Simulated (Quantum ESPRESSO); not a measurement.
```
! title: Hf (Im-3m): from the cell to the phonon bands
! method: DFT LDA, scalar-relativistic, plane waves, PseudoDojo norm-conserving pseudopotentials
! program: Quantum ESPRESSO 7.5
! settings of one run: cutoff 64 Ry, 16×16×16 k-mesh, Marzari-Vanderbilt occupations, smearing width 0.02 Ry, response threshold 1.00e-18, 4×4×4 q-mesh
! notes: This is not the structure that Hf takes at ambient pressure and room temperature (hexagonal, No. 194); it is a model or a phase of other conditions. These are harmonic frequencies at zero temperature: anharmonic shifts and linewidths and thermal expansion are left out. Spin-orbit coupling is left out, which can matter for the heavy elements here. In a metal the frequencies hang on the k mesh and the smearing, most of all near Kohn anomalies.
! space group after relaxation: Im-3m
! volume per atom: 20.1 Å³
! q mesh: 4×4×4
! lowest mode on the q mesh (acoustic ones at the zone centre apart): -80.8 cm⁻¹
! imaginary modes on the q mesh: yes
CELL_PARAMETERS angstrom
1.71334 1.71334 1.71334
-1.71334 1.71334 1.71334
-1.71334 -1.71334 1.71334
ATOMIC_POSITIONS crystal
Hf 0.00000 0.00000 0.00000
```

Measured cost of this study's runs, whether or not they are used above (LDA, Hf, 1 atom), on shared hosts:

| program | run | k-mesh | cutoff | q-mesh | hardware | runs | wall time |
| --- | --- | --- | --- | --- | --- | --- | --- |
| Quantum ESPRESSO's pw.x | SCF | 8×8×8 | 64 Ry | – | 4 MPI ranks of Intel Xeon at 2.70GHz | 1 | 3.3 s |
| Quantum ESPRESSO's pw.x | cell relaxation | 14×14×14 | 77 Ry | – | 4 MPI ranks of Intel Xeon at 2.70GHz | 1 | 44 s |
| Quantum ESPRESSO's pw.x | SCF | 16×16×16 | 64 Ry | – | 4 MPI ranks of Intel Xeon at 2.70GHz | 1 | 8.9 s |
| Quantum ESPRESSO's ph.x | phonons by linear response | 16×16×16 | 64 Ry | 4×4×4 | 4 MPI ranks of Intel Xeon at 2.70GHz | 1 | 34 min |
| Quantum ESPRESSO's q2r.x | real-space force constants | 16×16×16 | 64 Ry | 4×4×4 | 1 thread of Intel Xeon at 2.70GHz | 1 | 0.74 s |
| Quantum ESPRESSO's matdyn.x | phonon dispersion | 16×16×16 | 64 Ry | 4×4×4 | 1 thread of Intel Xeon at 2.70GHz | 2 | 0.68 s each |
| Quantum ESPRESSO's matdyn.x | phonon density of states | 16×16×16 | 64 Ry | 4×4×4 | 1 thread of Intel Xeon at 2.70GHz | 1 | 5.2 s |

Each time is that of one step. Some steps read the files of earlier runs, which need not all be listed here.

[Host names and launcher messages were left out of these logs when they were recorded.]

[Logs are printed without paths, hosts, clocks, repeated set-up lines and the standing remarks that a program may print on its own settings, such as how far it seeks lower states.]

[Hosts, paths, dates, database ids (printed as entryN), source tags and the programs' standing remarks are cut or masked in the printed files.]
